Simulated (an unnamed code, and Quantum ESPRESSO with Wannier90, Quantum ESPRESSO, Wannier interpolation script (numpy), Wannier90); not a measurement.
## Au: Hall conductivities by two programs

Aim: run one cell of Au through two programs and see how far the Hall conductivities agree.

Method: PBEsol, plane waves, spinors with spin–orbit coupling; Wannier interpolation, in the unnamed code, and Quantum ESPRESSO with Wannier90.

The database entry behind the starting cell differs from later determinations by our own check (0.1 to 0.3 % short, probably kX units), so it need not match the best structure at ambient conditions.

## Step 1: Set-up

Symmetry: Fm-3m, No. 225, cubic system. Conventional cell: a = 4.070 Å, b = 4.070 Å, c = 4.070 Å, α = 90.00°, β = 90.00°, γ = 90.00°. Au has 12 Au at 2.88 Å nearest.

The cell is taken from the Crystallography Open Database. 

## Step 2: The state with spin–orbit coupling, the unnamed code

A spin Hall current needs spin–orbit coupling here, so the states are spinors from the start. The run fixes the density and the energy scale for the windows of the Wannier step. A path through the zone is solved too, as a test for the model.

File input.yaml:

```yaml
crystal:
  lattice:
    - [0.0, 2.035, 2.035]
    - [2.035, 0.0, 2.035]
    - [2.035, 2.035, 0.0]
  atoms:
    - { symbol: Au, position: [0.0, 0.0, 0.0] }
kpoints:
  mp_grid: { grid: [9, 9, 9] }
  band_path:
    path:
      - [0.0, 0.0, 0.0]
      - [0.5, 0.0, 0.5]
      - [0.625, 0.25, 0.625]
      - [0.375, 0.375, 0.75]
      - [0.0, 0.0, 0.0]
      - [0.5, 0.5, 0.5]
    npoints: 15
scf:
  occupations: { method: fermi_dirac, width: 0.05 }
  n_extra_bands: 9
  max_iter: 120
hamiltonian:
  xc: pbesol
magnetization:
  noncollinear: true
  spin_orbit: true
output:
  write_bands: true
  eigenvalues: true
checkpoint:
  write: ck
```

Run with:

```console
$ dft run input.yaml --threads 2 --pin off --max-ram 6144MiB --backend cpu --events-out ev --progress --plain --runs-dir out
```

Numbers of over 12 decimals in the logs are rounded to 6 here.

The log of the run:

```text
scf.n_extra_bands = 9 over 19 filled bands (N_el = 19.0): the run solves 28 bands
Engine: dft, x86_64-unknown-linux-gnu
Pseudopotentials: kind: paw_fr
Pseudopotential: Au, paw_fr, valence charge 19, recommended cutoff 420 eV (normal), Au.paw#standard-fr
Functional definition: PBEsol
  exchange = pbesol_x
  correlation = pbesol_c
[...]
k-point 0: bands = [... 15 lower, 16.6141, 17.8657, 17.8657, 17.8657, 17.8657, 35.1757, 35.1757, 38.3746, ... 5 higher]
  k-point 1: bands = [... 15 lower, 16.6918, 17.7359, 17.7359, 17.8982, 17.8982, 35.6043, 35.6043, 36.8480, ... 5 higher]
  k-point 2: bands = [... 15 lower, 16.9131, 17.6075, 17.6075, 18.1420, 18.1420, 32.8584, 32.8584, 36.3748, ... 5 higher]
  k-point 34: bands = [... 15 lower, 17.6931, 19.0910, 19.0910, 24.2953, 24.2953, 26.9065, 26.9065, 28.1124, ... 5 higher]
[key lines of the parts left out:]
SCF converged after 6 iterations
Magnetization: |M| = 0.0000 μB,  M = (+0.0000, +0.0000, +0.0000) μB
Free energy (F): -13043.886694 eV
Fermi energy:    20.653516 eV
```

Wall time 2 s (2 threads of Intel Xeon 6975P-C (Granite Rapids), shared host); peak memory 0.36 GiB; 3.3 s of CPU time.

Read from the output:

```yaml
fermi_energy: 20.65 eV
```

The run, held to time reversal, converged; its Fermi energy lies at 20.65 eV on this program's zero.

## Step 3: Wannier functions

Hall sums need up to millions of k-points, far too many to solve directly. Wannier functions carry the Hamiltonian from a coarse mesh to any point. States in the frozen window are kept exactly on the mesh, and the wide outer window gives the s and p orbitals states to project on.

Trial orbitals: Au 6s, Au 6p and Au 5d (18 spinor functions). The windows are counted from the Fermi energy of the run before: outer to 37.9 eV above it, frozen to 3.0 eV.

input.yaml, the sections that differ from step 2:

```yaml
kpoints:
  mp_grid: { grid: [9, 9, 9] }
checkpoint:
  read: ck
output:
  wannier:
    kmesh: [6, 6, 6]
    projections:
      - { species: Au, l: s, shell: 6 }
      - { species: Au, l: p, shell: 6 }
      - { species: Au, l: d, shell: 5 }
    seedname: w
    disentanglement: { window: [10.58, 58.5], frozen_window: [10.58, 23.65] }
# crystal, scf, hamiltonian, magnetization: as in step 2
```

The log of the run:

```text
Au: the file doesn't list 6p, so it is added from the neutral free atom; the dataset's partial waves leave at most 1.8e-2 of an orbital's norm unspanned inside its sphere
[...]
Crystal: 1 atoms, lattice volume = 16.855 Å³
Basis set: ecut = 420 eV, 331 PW (Γ)
Bands: 28, of which v1, the nominal top of the filled ones, is band 19 counted from 1 (18 counted from 0)
[...]
k-point 0: bands = [... 15 lower, 16.6141, 17.8658, 17.8658, 17.8658, 17.8658, 35.1757, 35.1757, 38.3746, ... 5 higher]
  k-point 1: bands = [... 15 lower, 16.6918, 17.7359, 17.7359, 17.8983, 17.8983, 35.6043, 35.6043, 36.8480, ... 5 higher]
  k-point 2: bands = [... 15 lower, 16.9131, 17.6076, 17.6076, 18.1420, 18.1420, 32.8584, 32.8584, 36.3748, ... 5 higher]
  k-point 34: bands = [... 15 lower, 17.6931, 19.0910, 19.0910, 24.2953, 24.2953, 26.9065, 26.9065, 28.1124, ... 5 higher]
[key lines of the parts left out:]
SCF converged after 2 iterations
Magnetization: |M| = 0.0000 μB,  M = (+0.0000, +0.0000, +0.0000) μB
Free energy (F): -13043.886694 eV
Fermi energy:    20.653525 eV
```

Wall time 5.9 s (2 threads); peak memory 0.62 GiB.

The run wrote the overlaps, projections and energies for the next step.

## Step 4: Sums over the zone

The spin Berry curvature peaks sharply where spin–orbit coupling splits states near the Fermi energy, so the sum is repeated on finer meshes, and a temperature smooths the occupation step.

A script picks the subspace from the projections, lowers the spread by a short descent, and takes spin and orbital operators from the orthonormalised projections. Pairs of states closer than 0.02 eV are damped in the spin and orbital sums (the key broadening serves the optics alone). Meshes are rounded to multiples of the Wannier mesh, and the results are averaged over the point group, which imposes its zeros and equalities. The tops of the windows are set anew from the energies on the Wannier mesh. The key l_leaves_out drops the listed p shells from the orbital operator. 

File berry.in:

```
seed = w
model = projections
fermi_energy = 20.65352
temperature = 300
threads = 2
electrons = 11
meshes = 42 42 42  90 90 90  132 132 132
reduce_mesh = true
outer_window = 10.58 57.81
frozen_window = 10.58 23.65
subspace_iterations = 15
spread_steps = 150
start = atomic
l_leaves_out = 2  # p shells of the metals
broadening = 0.2
bands_file = bands.tsv
path = 0 0 0  0.5 0 0.5  0.625 0.25 0.625  0.375 0.375 0.75  0 0 0  0.5 0.5 0.5
check_window = 1.5
```

Run with:

```console
$ python berry.py berry.in
```

The log of the run:

```text
Wannier interpolation of Berry-phase quantities

 bands 46, functions 18, k-points 216 (6 6 6), neighbours 8
 states in the outer window: 30 to 36; frozen: 10 to 12
 subspace: Omega_I = 14.0240 A^2 after 15 iterations; least singular value of the projections 9.57e-02; spread descent 15 steps; share on the trial orbitals 0.9901
 total spread 22.9363 A^2
   n      centre (A)                     spread (A^2)
   1    0.0000    0.0000    0.0000     1.6145
   2    0.0000    0.0000    0.0000     1.6145
   3    0.0000    0.0000    0.0000     2.0112
   4    0.0000    0.0000    0.0000     2.0112
   5    0.0000    0.0000    0.0000     2.0113
   6    0.0000    0.0000    0.0000     2.0113
[...]
sums are averaged over 96 operations of the point group (48 with time reversal)
 Fermi level of the model for 11 electrons at 300 K: 20.8536 eV (+200 meV from the typed one)

 bands on the path within 1.5 eV of the Fermi level: miss against the run's own, r.m.s. 23.9 meV, largest 65 meV (108 levels)
 model ready after 8 s

 anomalous Hall conductivity at the Fermi level (S/cm)
   mesh            T = 0: yz          zx          xy    |  T: yz          zx          xy       seconds   points summed
   42   42   42          0.0         0.0         0.0  |         0.0         0.0         0.0      18.6     74088
   90   90   90          0.0         0.0         0.0  |         0.0         0.0         0.0       6.8     25920
  132  132  132          0.0         0.0         0.0  |         0.0         0.0         0.0      17.3     70848
 mesh 42 42 42: spin Hall z:xy x:yz y:zx     378.3     378.3     378.3; orbital     220.0     220.0     220.0; Nernst   0.000   0.000   0.000
 mesh 90 90 90: spin Hall z:xy x:yz y:zx     378.1     378.1     378.1; orbital     220.2     220.2     220.2; Nernst   0.000   0.000   0.000
 mesh 132 132 132: spin Hall z:xy x:yz y:zx     378.1     378.1     378.1; orbital     220.1     220.1     220.1; Nernst   0.000   0.000   0.000
 largest part removed by the averaging on the shifted mesh 42 42 42 (noise of model and mesh): ahc 0, shc 0, ohc 1

 at the Fermi level, T = 300 K: states below 11.000, density of states 0.298 /eV a cell
[...]
plasma energies xx yy zz (eV):    8.700    8.700    8.700
[...]
spin Hall conductivity ((hbar/e) S/cm); rows current, columns field
   x         0.0        0.0        0.0
             0.0        0.0      378.1
             0.0     -378.1        0.0
   y         0.0        0.0     -378.1
             0.0        0.0        0.0
           378.1        0.0        0.0
   z         0.0      378.1        0.0
          -378.1        0.0        0.0
             0.0        0.0        0.0
 orbital (atom-centred) Hall conductivity ((hbar/e) S/cm); rows current, columns field
   x         0.0        0.0        0.0
             0.0        0.0      220.1
             0.0     -220.1        0.0
   y         0.0        0.0     -220.1
             0.0        0.0        0.0
           220.1        0.0        0.0
   z         0.0      220.1        0.0
          -220.1        0.0        0.0
             0.0        0.0        0.0
[...]
done after 51 s
```

Wall time 51 s (2 threads); peak memory 0.33 GiB; 98 s of CPU time.

Counting electrons on the dense mesh moves the Fermi energy by +200 meV from the typed one; the mesh and smearing of the self-consistent run and the miss of the model all enter. All sums of the script use the moved value.

The model follows the run's bands within 1.5 eV of the Fermi energy to 24 meV r.m.s. and 65 meV at worst, inside the 50 and 400 meV that were set as limits.

On the meshes from coarse to fine the spin Hall component z:xy at 300 K reads 378, 378 and 378 (hbar/e) S/cm. The last step changes it by under 1 %, so at the Fermi energy the sum has settled for this model.

T = 300 K, mesh [132, 132, 132]. Table of spin Hall conductivity, z:xy = x:yz = y:zx by shift of the Fermi energy, zero at the neutral filling:

```
shift of the Fermi energy (eV)  spin Hall conductivity, z:xy = x:yz = y:zx ((hbar/e) S/cm)
                         -1.50                                                        1343
                         -1.40                                                        1161
                         -1.35                                                        1082
                         -1.25                                                         957
                         -1.20                                                         904
                         -1.10                                                         814
                         -1.00                                                         742
                         -0.95                                                         711
                         -0.85                                                         656
                         -0.75                                                         607
                         -0.70                                                         585
                         -0.60                                                         545
                         -0.55                                                         526
                         -0.45                                                         492
                         -0.35                                                         462
                         -0.30                                                         448
                         -0.20                                                         422
                         -0.10                                                         399
                         -0.05                                                         388
                          0.00                                                         378
                          0.05                                                         368
                          0.10                                                         359
                          0.20                                                         342
                          0.30                                                         327
                          0.35                                                         320
                          0.45                                                         306
                          0.55                                                         294
                          0.60                                                         288
                          0.70                                                         278
                          0.75                                                         273
                          0.85                                                         264
                          0.95                                                         256
                          1.00                                                         252
                          1.10                                                         245
                          1.20                                                         239
                          1.25                                                         236
                          1.35                                                         232
                          1.40                                                         229
                          1.50                                                         226
```

## Step 5: Self-consistent run, Quantum ESPRESSO

The second program starts from the same cell.

File scf.in:

```
&control
  calculation = 'scf', prefix = 'w', outdir = './tmp', pseudo_dir = './pseudo'
/
&system
  ibrav = 0, nat = 1, ntyp = 1
  ecutwfc = 65
  occupations = 'smearing', smearing = 'fd', degauss = 0.003675
  nbnd = 29
  noncolin = .true., lspinorb = .true.
/
&electrons
  conv_thr = 1e-09, mixing_beta = 0.4, mixing_mode = 'plain', electron_maxstep = 100
/
CELL_PARAMETERS angstrom
 0.00000000 2.03500000 2.03500000
 2.03500000 0.00000000 2.03500000
 2.03500000 2.03500000 0.00000000
ATOMIC_SPECIES
 Au 1.0 Au.upf
ATOMIC_POSITIONS crystal
 Au 0.00000000 0.00000000 0.00000000
K_POINTS automatic
 9 9 9 0 0 0
```

Run with:

```console
$ OMP_NUM_THREADS=1 mpirun -n 2 pw.x -nk 2 -in scf.in > scf.out
```

The log of the run:

```text
[excerpt: banner, timings and solver notes left out]
Program PWSCF v.7.5 starts
     bravais-lattice index     =            0
     lattice parameter (alat)  =       5.4385  a.u.
     unit-cell volume          =     113.7417 (a.u.)^3
     number of atoms/cell      =            1
     number of atomic types    =            1
     number of electrons       =        19.00
     number of Kohn-Sham states=           29
[...]
Called by electrons:
     Called by c_bands:
     Called by *egterg:
     Called by h_psi:
     General routines
     Parallel routines
=------------------------------------------------------------------------------=
   JOB DONE.
=------------------------------------------------------------------------------=
=------------------------------------------------------------------------------=
   JOB DONE.
=------------------------------------------------------------------------------=
[key lines of the parts left out:]
!    total energy              =    -295.31902945 Ry
the Fermi energy is    20.7048 ev
convergence has been achieved in   8 iterations
```

Numbers from this step:

| Property | Result |
| --- | --- |
| Fermi energy | 20.70 eV |

The run, held to time reversal, converged; its Fermi energy lies at 20.70 eV on this program's zero.

## Step 6: States on the Wannier mesh

This interface needs every point of a uniform mesh, without symmetry, and many empty states for the outer window.

File nscf.in:

```
&control
  calculation = 'nscf', prefix = 'w', outdir = './tmp', pseudo_dir = './pseudo', verbosity = 'low'
/
&system
  ibrav = 0, nat = 1, ntyp = 1
  ecutwfc = 65
  occupations = 'smearing', smearing = 'fd', degauss = 0.003675
  nbnd = 46
  noncolin = .true., lspinorb = .true.
  nosym = .true., noinv = .true.
/
&electrons
  conv_thr = 1e-09, mixing_beta = 0.4, mixing_mode = 'plain', electron_maxstep = 100, diago_full_acc = .true.
/
CELL_PARAMETERS angstrom
 0.00000000 2.03500000 2.03500000
 2.03500000 0.00000000 2.03500000
 2.03500000 2.03500000 0.00000000
ATOMIC_SPECIES
 Au 1.0 Au.upf
ATOMIC_POSITIONS crystal
 Au 0.00000000 0.00000000 0.00000000
K_POINTS crystal
216
 0.0000000000 0.0000000000 0.0000000000 0.00462963
 0.0000000000 0.0000000000 0.1666666667 0.00462963
 0.0000000000 0.0000000000 0.3333333333 0.00462963
 ... (the rest of the uniform mesh)
```

Run with:

```console
$ OMP_NUM_THREADS=1 mpirun -n 2 pw.x -nk 2 -in nscf.in > nscf.out
```

The log of the run:

```text
[excerpt: banner, timings and solver notes left out]
[banner, memory and clock lines left out]
     bravais-lattice index     =            0
     lattice parameter (alat)  =       5.4385  a.u.
     unit-cell volume          =     113.7417 (a.u.)^3
     number of atoms/cell      =            1
     number of atomic types    =            1
     number of electrons       =        19.00
     number of Kohn-Sham states=           46
     kinetic-energy cutoff     =      65.0000  Ry
     charge density cutoff     =     260.0000  Ry
[...]
Dense  grid:     7991 G-vectors     FFT dimensions: (  27,  27,  27)
     The potential is recalculated from file :
     ./tmp/w.save/charge-density
     Starting wfcs are   20 randomized atomic wfcs +   26 random wfcs
     Band Structure Calculation
     End of band structure calculation
     Number of k-points >= 100: set verbosity='high' to print the bands.
     the Fermi energy is    20.8720 ev
     (compare with:    20.7048 eV, computed in scf)
     XML data file, pseudopotentials, collected wavefunctions
```

## Step 7: The interface to Wannier90

Overlaps between neighbouring points give spreads and the position operator; the spin matrices serve the spin current.

File pw2wan.in:

```
&inputpp
  outdir = './tmp', prefix = 'w', seedname = 'w'
  write_mmn = .true., write_amn = .true., write_spn = .true., spn_formatted = .true.
/
```

Run with:

```console
$ OMP_NUM_THREADS=1 mpirun -n 2 pw2wannier90.x -in pw2wan.in > pw2wannier90.out
```

The log of the run:

```text
[excerpt: banner, timings and solver notes left out]
[banner, memory and clock lines left out]
     Reading nscf_save data
     ./tmp/w.save/
     IMPORTANT: XC functional enforced from input :
     Exchange-correlation= PBESOL
                           (   1   4  10   8   0   0   0)
     Any further DFT definition will be discarded
     Please, verify this is what you really want
     Reading collected, re-writing distributed wavefunctions
      Spin CASE ( non-collinear )
  Wannier mode is: standalone
  -----------------
  *** Reading nnkp
  -----------------
[...]
0.000000    0.000000    0.000000  1  1  1    1.000000
[... cut ...]
  *** Compute  A projections
  Number of local k points =      216
  AMN calculated
  ---------------
  *** Compute  M
  ---------------
  Number of local k points =      216
  MMN calculated
  ------------------
  *** Compute  Spin
  ------------------
  Number of local k points =      216
  SPIN calculated
  *** Orbital terms are not computed
  *** SHC terms are not computed
  ----------------
  *** Write bands
  ----------------
  *** Plot info is not printed
  *** Parity info is not printed
  ------------
  *** Stop pp
  ------------
     Internal routines:
     Internal routines:
```

(Continued in part 2 of 2.)

[Logs and program files are shortened in this print: banners, set-up blocks, solver, clock and traceback lines can be left out without a mark of their own.]

[Logs are printed without paths, hosts, clocks, repeated set-up lines and the standing remarks that a program may print on its own settings, such as how far it seeks lower states.]

[Hosts, paths, dates, database ids (printed as entryN), source tags and the programs' standing remarks are cut or masked in the printed files.]

[Where a cell is said to come from a database of computed structures, the database is the Materials Project.]

[Lattice constants of own cells that a recipe calls measured were typed without a cited source.]
